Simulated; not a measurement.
**TiSe2: what the settings do to the optical spectrum**

Aim: to see which settings the spectrum of TiSe2 depends on, and what each costs.

Calculated with an electronic-structure code; DFT, PBE, plane-wave PAW, default files, scalar-relativistic, independent-particle optical response without local fields.

Report form: the programs' logs are mostly left out.

## (1) The starting structure

The cell holds 3 atoms: 2 Se and 1 Ti. Cell: a = 3.536 Å, b = 3.536 Å, c = 29.929 Å, α = 90.0°, β = 90.0°, γ = 120.0°. It derives from TiSe2. One layer cut from layered TiSe2. Vacuum lies along c. The height across the vacuum is the one that the program set for its solve, not the one typed.

## (2) Relaxation

The structure was built or cut out here, so it is relaxed before any spectrum is computed.

This step: DFT, PBE, plane-wave PAW, default files, scalar-relativistic, relaxation.

File input.yaml:

```yaml
crystal:
  lattice:
    - [3.536, 0.0, 0.0]
    - [-1.768, 3.06226583, 0.0]
    - [0.0, 0.0, 19.0644416]
  atoms:
    - { symbol: Se, position: [0.0, 0.0, 0.58037061] }
    - { symbol: Se, position: [0.66666667, 0.33333333, 0.41962939] }
    - { symbol: Ti, position: [0.33333333, 0.66666667, 0.5] }
  periodic: [true, true, false]
kpoints:
  mp_grid: { grid: [9, 9, 1] }
scf:
  occupations: { method: fermi_dirac, width: 0.05 }
hamiltonian:
  xc: pbe
  pseudopotentials: { kind: paw }
output:
  forces: true
  stress: true
relax:
  f_tol: 0.02
  max_steps: 50
  cell: {}
```

On the command line:

```
> dft run input.yaml --threads 4 --pin off --max-ram 8192MiB --backend cpu --events-out ev --progress --plain --runs-dir out
```

Elapsed: 8.3 s, on 4 threads of AMD EPYC 9R45, shared host; peak memory 0.72 GiB.

With the open boundary the program solves in a cell lengthened to 29.9 Å along the normal; volumes below are of that cell.

Step by step:

| step | energy less that of the first step (eV) | largest force component (eV/Å) | volume (Å³) |
| --- | --- | --- | --- |
| 1 | 0.0000 | 0.1820 | 324.08 |
| 2 | -0.0010 | 0.1433 | 323.72 |
| 3 | -0.0032 | 0.0020 | 324.65 |
| 4* | -0.0032 | 0.0019 | 324.65 |

Relaxation steps marked * repeat the geometry before them on a plane-wave basis chosen anew for their cell, so energy and pressure can jump there.

Forces are held to the 12 operations that the run works with; a distortion that breaks them can't arise in this run.

| cell as run | before | after | change |
| --- | --- | --- | --- |
| a (Å) | 3.536 | 3.539 | +0.1 % |
| b (Å) | 3.536 | 3.539 | +0.1 % |

The atoms that moved most (Å, along periodic axes as changes of fractional coordinates times the final cell, across vacuum about the mean position):

| atom | dx | dy | dz | length |
| --- | --- | --- | --- | --- |
| Se2 | 0.000 | 0.000 | -0.016 | 0.016 |
| Se1 | 0.000 | 0.000 | 0.016 | 0.016 |

The relaxed structure:

```
Se Ti
1.0
     3.53914    0.00000    0.00000
    -1.76957    3.06498    0.00000
     0.00000    0.00000   29.92888
Se Ti
2 1
Direct
  0.00000 0.00000 0.37023
  0.66667 0.33333 0.26677
  0.33333 0.66667 0.31850
```

The relaxation ends with a largest force component of 0.0019 eV/Å.

## (3) Spectrum

With the density converged, the vertical transitions are summed over the zone.

This step: DFT, PBE, plane-wave PAW, default files, scalar-relativistic, independent-particle optical response without local fields.

File input.yaml:

```yaml
crystal:
  lattice:
    - [3.5391385482, 0.0, 0.0]
    - [-1.7695692741, 3.0649838902, 0.0]
    - [0.0, 0.0, 18.1]
  atoms:
    - { symbol: Se, position: [0.0, 0.0, 0.5855362631] }
    - { symbol: Se, position: [0.6666666667, 0.3333333333, 0.4144637369] }
    - { symbol: Ti, position: [0.3333333333, 0.6666666667, 0.5] }
kpoints:
  mp_grid: { grid: [11, 11, 1] }
scf:
  occupations: { method: fermi_dirac, width: 0.1 }
hamiltonian:
  xc: pbe
  pseudopotentials: { kind: paw }
output:
  optics:
    e_range: [0, 15]
    de: 0.05
    sigma: 0.1
    drude_damping: 0.03
    nscf_kmesh: { grid: [21, 21, 1] }
    bands: { spectra_wanted_up_to: 15 }
```

The job ended after 28 s (4 threads; peak memory 1.7 GiB; 97 s of CPU time).

Numbers from this step:

```
strongest absorbance peak                           : 1.172 eV
peak absorbance                                     : 18.46 %
bands summed                                        : 73
spectra valid up to                                 : 21.87 eV
program's estimate of the k-sum error in Im epsilon : 0.34 %
electrons in the f-sum                              : 19.68
```

The absorbance of the free sheet, E ∥ x or y has structure finer than the step of the table below, so its rows give means over 0.5 eV, whole bins alone (the curve runs from 0.3 to 15 eV). Peaks (eV: height): 1.15: 18.2, 3.60: 17.6, 4.70: 13.3, 5.30: 10.1, 7.45: 8.49, 9.50: 15.8, 11.85: 10.8.

The absorbance of the free sheet, E ∥ x or y by photon energy; means over each step:

photon energy (eV), absorbance of the free sheet, E ∥ x or y (%) and a bar from the least value:
```
      1.0       10.3 ####################
      1.5        7.2 ###########
      2.0        3.1 #
      2.5        5.5 #######
      3.0        6.2 #########
      3.5       14.0 #############################
      4.0       12.0 ########################
      4.5       12.2 #########################
      5.0        9.3 #################
      5.5        7.0 ###########
      6.0        4.2 ####
      6.5        2.9 
      7.0        4.2 ####
      7.5        7.6 ############
      8.0        8.5 ###############
      8.5        9.8 ##################
      9.0       12.1 ########################
      9.5       14.2 ##############################
     10.0       13.0 ###########################
     10.5       10.9 #####################
     11.0        9.8 ##################
     11.5        8.4 ###############
     12.0       10.1 ###################
     12.5        6.8 ##########
     13.0        6.6 ##########
     13.5        7.0 ###########
     14.0        6.1 #########
     14.5        5.4 #######
```

## (4) Functional LDA

Another local or semilocal functional on the same cell shows how much of the result is the choice of functional.

This step: DFT, LDA, plane-wave PAW, default files, scalar-relativistic, independent-particle optical response without local fields.

Changes to input.yaml since step 3:

```diff
@@ -14,3 +14,3 @@
 hamiltonian:
-  xc: pbe
+  xc: lda
   pseudopotentials: { kind: paw }
```

The job ended after 29 s (4 threads; peak memory 1.7 GiB; 95 s of CPU time).

Read-outs, printed or worked out from the files:

| Property | Result |
| --- | --- |
| strongest absorbance peak | 1.116 eV |
| peak absorbance | 18.47 % |
| bands summed | 72 |
| spectra valid up to | 21.82 eV |
| program's estimate of the k-sum error in Im epsilon | 0.35 % |
| electrons in the f-sum | 19.62 |

The absorbance of the free sheet has structure finer than the step of the table below, so its rows give means over 0.5 eV, whole bins alone (the curve runs from 0.3 to 15 eV). Peaks (eV: height): base run 1.15: 18.2, 3.60: 17.6, 4.70: 13.3, 5.30: 10.1, 7.45: 8.49, 9.50: 15.8, 11.85: 10.8; functional LDA 1.10: 18.3, 3.55: 16.4, 5.25: 10.4, 7.40: 9.10, 9.45: 15.7, 11.85: 10.4.

The runs together. Absorbance of the free sheet against photon energy; means over each step:

| photon energy (eV) | base run (%) | functional LDA (%) |
| --- | --- | --- |
| 1.0 | 10.3 | 11.5 |
| 1.5 | 7.20 | 6.05 |
| 2.0 | 3.12 | 3.20 |
| 2.5 | 5.50 | 6.02 |
| 3.0 | 6.16 | 6.48 |
| 3.5 | 14.0 | 14.1 |
| 4.0 | 12.0 | 11.9 |
| 4.5 | 12.2 | 12.1 |
| 5.0 | 9.30 | 9.33 |
| 5.5 | 6.99 | 6.87 |
| 6.0 | 4.22 | 4.23 |
| 6.5 | 2.86 | 3.17 |
| 7.0 | 4.24 | 4.50 |
| 7.5 | 7.57 | 8.09 |
| 8.0 | 8.50 | 8.99 |
| 8.5 | 9.81 | 9.92 |
| 9.0 | 12.1 | 11.9 |
| 9.5 | 14.2 | 14.2 |
| 10.0 | 13.0 | 12.3 |
| 10.5 | 10.9 | 10.6 |
| 11.0 | 9.82 | 9.48 |
| 11.5 | 8.42 | 8.26 |
| 12.0 | 10.1 | 9.55 |
| 12.5 | 6.81 | 6.58 |
| 13.0 | 6.62 | 6.43 |
| 13.5 | 6.95 | 6.98 |
| 14.0 | 6.09 | 6.10 |
| 14.5 | 5.44 | 5.24 |

The strongest peak goes from 1.17 to 1.12 eV, at about the same cost.

## (5) Sum at the mesh points, 20×20×1

Without k·p interpolation the sum runs over the mesh points alone, as most programs do it; it is cheaper and noisier.

This step: DFT, PBE, plane-wave PAW, default files, scalar-relativistic, independent-particle optical response without local fields.

Changes to input.yaml since step 4:

```diff
@@ -14,3 +14,3 @@
 hamiltonian:
-  xc: lda
+  xc: pbe
   pseudopotentials: { kind: paw }
@@ -22,3 +22,4 @@
     drude_damping: 0.03
-    nscf_kmesh: { grid: [21, 21, 1] }
+    nscf_kmesh: { grid: [20, 20, 1] }
+    kdotp_interpolation: "off"
     bands: { spectra_wanted_up_to: 15 }
```

Elapsed: 13 s, on 4 threads; peak memory 1 GiB; 37 s of CPU time.

Read-outs, printed or worked out from the files:

* bands summed: 73
* spectra valid up to: 22.40 eV
* electrons in the f-sum: 19.65

The sum runs over mesh points 0.10 Å⁻¹ apart with no interpolation, so peaks are partly noise of the mesh, and the Drude plasma energy, a sum over the Fermi surface, isn't converged.

The absorbance of the free sheet has structure finer than the step of the table below, so its rows give means over 0.25 eV, whole bins alone (the curve runs from 0.3 to 15 eV). Peaks (eV: height): base run 1.150: 18.2, 3.600: 17.6, 4.700: 13.3, 5.300: 10.1, 7.450: 8.49, 9.500: 15.8, 11.850: 10.8; sum at the mesh points, 20×20×1 1.100: 16.5, 1.400: 13.8, 3.600: 17.9, 4.600: 13.7, 8.800: 13.9, 9.600: 16.3, 10.000: 14.4.

The runs together. The absorbance of the free sheet by photon energy; means over each step:

| photon energy (eV) | base run (%) | sum at the mesh points, 20×20×1 (%) |
| --- | --- | --- |
| 0.50 | 1.75 | 1.62 |
| 0.75 | 3.70 | 4.15 |
| 1.00 | 9.71 | 10.3 |
| 1.25 | 14.7 | 12.6 |
| 1.50 | 6.32 | 8.57 |
| 1.75 | 3.76 | 2.35 |
| 2.00 | 2.98 | 3.54 |
| 2.25 | 3.49 | 3.41 |
| 2.50 | 6.12 | 6.01 |
| 2.75 | 5.67 | 5.65 |
| 3.00 | 5.51 | 5.70 |
| 3.25 | 8.82 | 8.57 |
| 3.50 | 15.3 | 15.4 |
| 3.75 | 14.8 | 14.8 |
| 4.00 | 11.4 | 11.0 |
| 4.25 | 11.7 | 12.4 |
| 4.50 | 12.0 | 11.5 |
| 4.75 | 12.1 | 12.1 |
| 5.00 | 8.69 | 8.73 |
| 5.25 | 9.11 | 9.13 |
| 5.50 | 6.64 | 6.58 |
| 5.75 | 4.72 | 4.65 |
| 6.00 | 3.89 | 4.03 |
| 6.25 | 4.29 | 4.22 |
| 6.50 | 2.43 | 2.56 |
| 6.75 | 2.90 | 2.67 |
| 7.00 | 4.12 | 4.38 |
| 7.25 | 6.60 | 6.51 |
| 7.50 | 8.07 | 7.87 |
| 7.75 | 6.46 | 6.88 |
| 8.00 | 8.98 | 8.57 |
| 8.25 | 9.55 | 9.75 |
| 8.50 | 9.54 | 9.44 |
| 8.75 | 11.1 | 11.5 |
| 9.00 | 12.3 | 11.6 |
| 9.25 | 12.4 | 13.1 |
| 9.50 | 15.2 | 14.7 |
| 9.75 | 13.4 | 13.2 |
| 10.00 | 12.7 | 13.6 |
| 10.25 | 13.0 | 12.1 |
| 10.50 | 10.7 | 10.7 |
| 10.75 | 9.83 | 10.3 |
| 11.00 | 9.84 | 10.2 |
| 11.25 | 9.51 | 8.90 |
| 11.50 | 8.02 | 8.09 |
| 11.75 | 9.36 | 8.92 |
| 12.00 | 10.3 | 10.9 |
| 12.25 | 8.42 | 8.78 |
| 12.50 | 6.61 | 5.90 |
| 12.75 | 6.33 | 5.89 |
| 13.00 | 6.71 | 7.49 |
| 13.25 | 6.60 | 6.41 |
| 13.50 | 7.10 | 7.18 |
| 13.75 | 7.45 | 7.37 |
| 14.00 | 6.03 | 5.64 |
| 14.25 | 4.89 | 5.41 |
| 14.50 | 5.62 | 5.43 |
| 14.75 | 5.02 | 5.24 |

## (6) Another setting tried

In this try the input is made faulty on purpose, to show what that does.

Changes to input.yaml since step 5:

```diff
@@ -13,2 +13,3 @@
   occupations: { method: fermi_dirac, width: 0.1 }
+  max_iter: 60
 hamiltonian:
@@ -22,4 +23,4 @@
     drude_damping: 0.03
-    nscf_kmesh: { grid: [20, 20, 1] }
+    nscf_kmesh: { grid: [1, 1, 1] }
+    bands: { spectra_wanted_up_to: 15 }
     kdotp_interpolation: "off"
-    bands: { spectra_wanted_up_to: 15 }
```

The job ended after 4 s (4 threads; peak memory 0.56 GiB; 6.2 s of CPU time).

The run finished. A setting was moved off its sound value on purpose, so it serves as a test and not as the result.

The fault put into the input: one k-point with the interpolation off (output.optics.kdotp_interpolation = "off" and output.optics.nscf_kmesh.grid = [1, 1, 1]).

The cure is to go back to the base run's input.

## (7) Open boundary along the normal

Images of the sheet along the normal can still act on each other, so their distance or their coupling is changed.

Changes to input.yaml since step 6:

```diff
@@ -9,2 +9,3 @@
     - { symbol: Ti, position: [0.3333333333, 0.6666666667, 0.5] }
+  periodic: [true, true, false]
 kpoints:
@@ -13,3 +14,2 @@
   occupations: { method: fermi_dirac, width: 0.1 }
-  max_iter: 60
 hamiltonian:
@@ -23,4 +23,3 @@
     drude_damping: 0.03
-    nscf_kmesh: { grid: [1, 1, 1] }
+    nscf_kmesh: { grid: [21, 21, 1] }
     bands: { spectra_wanted_up_to: 15 }
-    kdotp_interpolation: "off"
```

It took 74 s on 4 threads; peak memory 2.4 GiB; 2.8 min of CPU time.

This step gave:

```
strongest absorbance peak                           : 1.172 eV
bands summed                                        : 92
spectra valid up to                                 : 22.68 eV
program's estimate of the k-sum error in Im epsilon : 0.34 %
electrons in the f-sum                              : 19.78
```

The absorbance of the free sheet has structure finer than the step of the table below, so its rows give means over 0.25 eV, whole bins alone (the curve runs from 0.3 to 15 eV). Peaks (eV: height): base run 1.150: 18.2, 3.600: 17.6, 4.700: 13.3, 5.300: 10.1, 7.450: 8.49, 9.500: 15.8, 11.850: 10.8; open boundary along the normal 1.150: 18.2, 3.600: 17.6, 4.700: 13.3, 5.300: 10.1, 7.400: 8.47, 9.500: 16.5, 11.850: 10.1.

The runs together. The absorbance of the free sheet by photon energy; means over each step:

| photon energy (eV) | base run (%) | open boundary along the normal (%) |
| --- | --- | --- |
| 0.50 | 1.75 | 1.75 |
| 0.75 | 3.70 | 3.70 |
| 1.00 | 9.71 | 9.71 |
| 1.25 | 14.7 | 14.7 |
| 1.50 | 6.32 | 6.31 |
| 1.75 | 3.76 | 3.76 |
| 2.00 | 2.98 | 2.98 |
| 2.25 | 3.49 | 3.49 |
| 2.50 | 6.12 | 6.12 |
| 2.75 | 5.67 | 5.67 |
| 3.00 | 5.51 | 5.52 |
| 3.25 | 8.82 | 8.82 |
| 3.50 | 15.3 | 15.3 |
| 3.75 | 14.8 | 14.8 |
| 4.00 | 11.4 | 11.4 |
| 4.25 | 11.7 | 11.7 |
| 4.50 | 12.0 | 12.0 |
| 4.75 | 12.1 | 12.1 |
| 5.00 | 8.69 | 8.70 |
| 5.25 | 9.11 | 9.12 |
| 5.50 | 6.64 | 6.64 |
| 5.75 | 4.72 | 4.70 |
| 6.00 | 3.89 | 3.85 |
| 6.25 | 4.29 | 4.25 |
| 6.50 | 2.43 | 2.39 |
| 6.75 | 2.90 | 2.93 |
| 7.00 | 4.12 | 4.25 |
| 7.25 | 6.60 | 6.76 |
| 7.50 | 8.07 | 8.02 |
| 7.75 | 6.46 | 6.32 |
| 8.00 | 8.98 | 8.94 |
| 8.25 | 9.55 | 9.36 |
| 8.50 | 9.54 | 10.1 |
| 8.75 | 11.1 | 10.6 |
| 9.00 | 12.3 | 11.9 |
| 9.25 | 12.4 | 12.6 |
| 9.50 | 15.2 | 15.7 |
| 9.75 | 13.4 | 14.0 |
| 10.00 | 12.7 | 12.6 |
| 10.25 | 13.0 | 12.1 |
| 10.50 | 10.7 | 10.4 |
| 10.75 | 9.83 | 10.2 |
| 11.00 | 9.84 | 10.0 |
| 11.25 | 9.51 | 9.80 |
| 11.50 | 8.02 | 8.04 |
| 11.75 | 9.36 | 9.36 |
| 12.00 | 10.3 | 9.34 |
| 12.25 | 8.42 | 8.84 |
| 12.50 | 6.61 | 7.25 |
| 12.75 | 6.33 | 6.69 |
| 13.00 | 6.71 | 6.79 |
| 13.25 | 6.60 | 6.19 |
| 13.50 | 7.10 | 6.36 |
| 13.75 | 7.45 | 7.13 |
| 14.00 | 6.03 | 6.72 |
| 14.25 | 4.89 | 5.10 |
| 14.50 | 5.62 | 5.64 |
| 14.75 | 5.02 | 4.92 |

The strongest peak stays at 1.17 eV, at 2.6 times the base run's time.

## (8) Settings drawn wide

A setting or two is moved away from the usual value to see whether the spectrum cares.

Changes to input.yaml since step 7:

```diff
@@ -9,7 +9,8 @@
     - { symbol: Ti, position: [0.3333333333, 0.6666666667, 0.5] }
-  periodic: [true, true, false]
 kpoints:
-  mp_grid: { grid: [11, 11, 1] }
+  mp_grid: { grid: [16, 16, 1] }
 scf:
   occupations: { method: fermi_dirac, width: 0.1 }
+  initial_density: { chi_scale: 0.3 }
+  n_extra_bands: 1
 hamiltonian:
```

It took 35 s on 4 threads; peak memory 1.7 GiB; 1.7 min of CPU time.

Read-outs, printed or worked out from the files:

```
strongest absorbance peak : 1.173 eV
peak absorbance           : 18.46 %
bands summed              : 74
spectra valid up to       : 21.97 eV
electrons in the f-sum    : 19.72
```

The absorbance of the free sheet has structure finer than the step of the table below, so its rows give means over 0.25 eV, whole bins alone (the curve runs from 0.3 to 15 eV). Peaks (eV: height): base run 1.150: 18.2, 3.600: 17.6, 4.700: 13.3, 5.300: 10.1, 7.450: 8.49, 9.500: 15.8, 11.850: 10.8; settings drawn wide 1.150: 18.2, 3.600: 17.7, 4.700: 13.3, 5.300: 10.1, 7.450: 8.50, 9.500: 15.8, 11.850: 10.8.

The runs together. Table of absorbance of the free sheet by photon energy; means over each step:

| photon energy (eV) | base run (%) | settings drawn wide (%) |
| --- | --- | --- |
| 0.50 | 1.75 | 1.75 |
| 0.75 | 3.70 | 3.69 |
| 1.00 | 9.71 | 9.66 |
| 1.25 | 14.7 | 14.8 |
| 1.50 | 6.32 | 6.33 |
| 1.75 | 3.76 | 3.76 |
| 2.00 | 2.98 | 2.98 |
| 2.25 | 3.49 | 3.48 |
| 2.50 | 6.12 | 6.11 |
| 2.75 | 5.67 | 5.68 |
| 3.00 | 5.51 | 5.51 |
| 3.25 | 8.82 | 8.81 |
| 3.50 | 15.3 | 15.3 |
| 3.75 | 14.8 | 14.8 |
| 4.00 | 11.4 | 11.4 |
| 4.25 | 11.7 | 11.7 |
| 4.50 | 12.0 | 12.0 |
| 4.75 | 12.1 | 12.1 |
| 5.00 | 8.69 | 8.70 |
| 5.25 | 9.11 | 9.10 |
| 5.50 | 6.64 | 6.65 |
| 5.75 | 4.72 | 4.72 |
| 6.00 | 3.89 | 3.89 |
| 6.25 | 4.29 | 4.29 |
| 6.50 | 2.43 | 2.43 |
| 6.75 | 2.90 | 2.90 |
| 7.00 | 4.12 | 4.11 |
| 7.25 | 6.60 | 6.59 |
| 7.50 | 8.07 | 8.08 |
| 7.75 | 6.46 | 6.47 |
| 8.00 | 8.98 | 8.99 |
| 8.25 | 9.55 | 9.56 |
| 8.50 | 9.54 | 9.54 |
| 8.75 | 11.1 | 11.1 |
| 9.00 | 12.3 | 12.3 |
| 9.25 | 12.4 | 12.4 |
| 9.50 | 15.2 | 15.2 |
| 9.75 | 13.4 | 13.4 |
| 10.00 | 12.7 | 12.7 |
| 10.25 | 13.0 | 13.0 |
| 10.50 | 10.7 | 10.7 |
| 10.75 | 9.83 | 9.84 |
| 11.00 | 9.84 | 9.85 |
| 11.25 | 9.51 | 9.51 |
| 11.50 | 8.02 | 8.02 |
| 11.75 | 9.36 | 9.37 |
| 12.00 | 10.3 | 10.3 |
| 12.25 | 8.42 | 8.42 |
| 12.50 | 6.61 | 6.61 |
| 12.75 | 6.33 | 6.33 |
| 13.00 | 6.71 | 6.71 |
| 13.25 | 6.60 | 6.61 |
| 13.50 | 7.10 | 7.09 |
| 13.75 | 7.45 | 7.45 |
| 14.00 | 6.03 | 6.04 |
| 14.25 | 4.89 | 4.89 |
| 14.50 | 5.62 | 5.62 |
| 14.75 | 5.02 | 5.02 |

The strongest peak stays at 1.17 eV, at about the same cost.

## (9) Outcome

```yaml
strongest_absorbance_peak: 1.17 eV
peak_absorbance: 18.5 %
```

In words: In the base run the highest peak of the absorbance, the carriers’ rise at the lowest energies apart, is 18.5 % of normally incident light, at 1.17 eV (E ∥ x, up to 15 eV). The carriers' damping of 0.03 eV is typed, not computed; it shapes the response at the lowest energies. The run has no spin polarisation; magnetic order or correlation, untested here, could change the spectrum. In the base run the cell is 18.1 Å high, and the in-plane polarisability is (ε − 1) times that height over 4π; a run in another cell uses its own height. The Fermi-Dirac width of 0.1 eV acts as an electron temperature of 1200 K in the carriers' term.

[Logs are printed without paths, hosts, clocks, repeated set-up lines and the standing remarks that a program may print on its own settings, such as how far it seeks lower states.]

[Hosts, paths, dates, database ids (printed as entryN), source tags and the programs' standing remarks are cut or masked in the printed files.]
